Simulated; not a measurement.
# BaHoFe2O5: which shell does photoemission see at 21.2 and 1486.7 eV? (PBE)

The valence band of BaHoFe2O5 mixes several shells. Work out by hand which one leads the spectrum's area at each photon energy.

Filled states come from the projected DOS of the program (PBE, plane waves); cross sections σ and asymmetry parameters β are those of free atoms in a Dirac–Hartree–Slater calculation. A shell's area is states × σ × angular factor, which is 1 + β·P₂(cos θ) for linear light, with θ = 0° from the polarisation and P₂ = 1.000.

**At 21.2 eV** (states counted from 11.2 eV below the zero; other shells add 4.9 to the products' sum of 141):

```
shell  filled states a cell  cross section (Mb an electron)      β  angular factor  product  share by hand (%)  share in the simulated spectrum (%)
Ho 5p                  0.00                               0   0.00            1.00        0                  0                                    0
Ho 4f                 10.24                           0.132   1.70            2.70     3.66                  3                                    3
Ba 5p                  0.00                               0   0.00            1.00        0                  0                                    0
Fe 3d                 12.48                           0.892  -0.18            0.81     9.07                  6                                    6
 O 2p                 25.00                            2.73   0.81            1.81      124                 88                                   88
```

**At 1486.7 eV** (states counted from 28.9 eV below the zero; other shells add 0.037 to the products' sum of 0.179):

| shell | filled states a cell | cross section (Mb an electron) | β | angular factor | product | share by hand (%) | share in the simulated spectrum (%) |
| --- | --- | --- | --- | --- | --- | --- | --- |
| Ho 5p | 5.51 | 0.00189 | 1.69 | 2.69 | 0.0281 | 16 | 15 |
| Ho 4f | 10.26 | 0.00384 | 1.06 | 2.06 | 0.0813 | 45 | 46 |
| Ba 5p | 5.69 | 0.00137 | 1.73 | 2.73 | 0.0212 | 12 | 12 |
| Fe 3d | 12.74 | 0.000387 | 0.88 | 1.88 | 0.00924 | 5 | 5 |
| O 2p | 25.31 | 6.28e-05 | 0.51 | 1.51 | 0.0024 | 1 | 1 |

O 2p leads at 21.2 eV and Ho 4f at 1486.7 eV. Between the two energies σ of O 2p changes by a factor 2.3e-5 and that of Ho 4f by 0.029, so their ratio moves 1264-fold in favour of the second. The simulated spectrum uses the same rule on the energy-resolved DOS, so the two share columns agree within a few points.

Only crystals where the two columns agree within 4 points and the lead is clear are worked in this form. Free-atom cross sections ignore the solid's final states, no escape depth or background enters, and the count of states a shell hangs on the projection.

The run (SCF, bands and DOS, PBE, spin-polarised, BaHoFe2O5, 9 atoms, k-mesh 6×6×4, cutoff 420 eV, dense mesh 10×10×6) took 3.2 min on 4 threads of Arm Neoverse V1, shared host.

[Logs are printed without paths, hosts, clocks, repeated set-up lines and the standing remarks that a program may print on its own settings, such as how far it seeks lower states.]
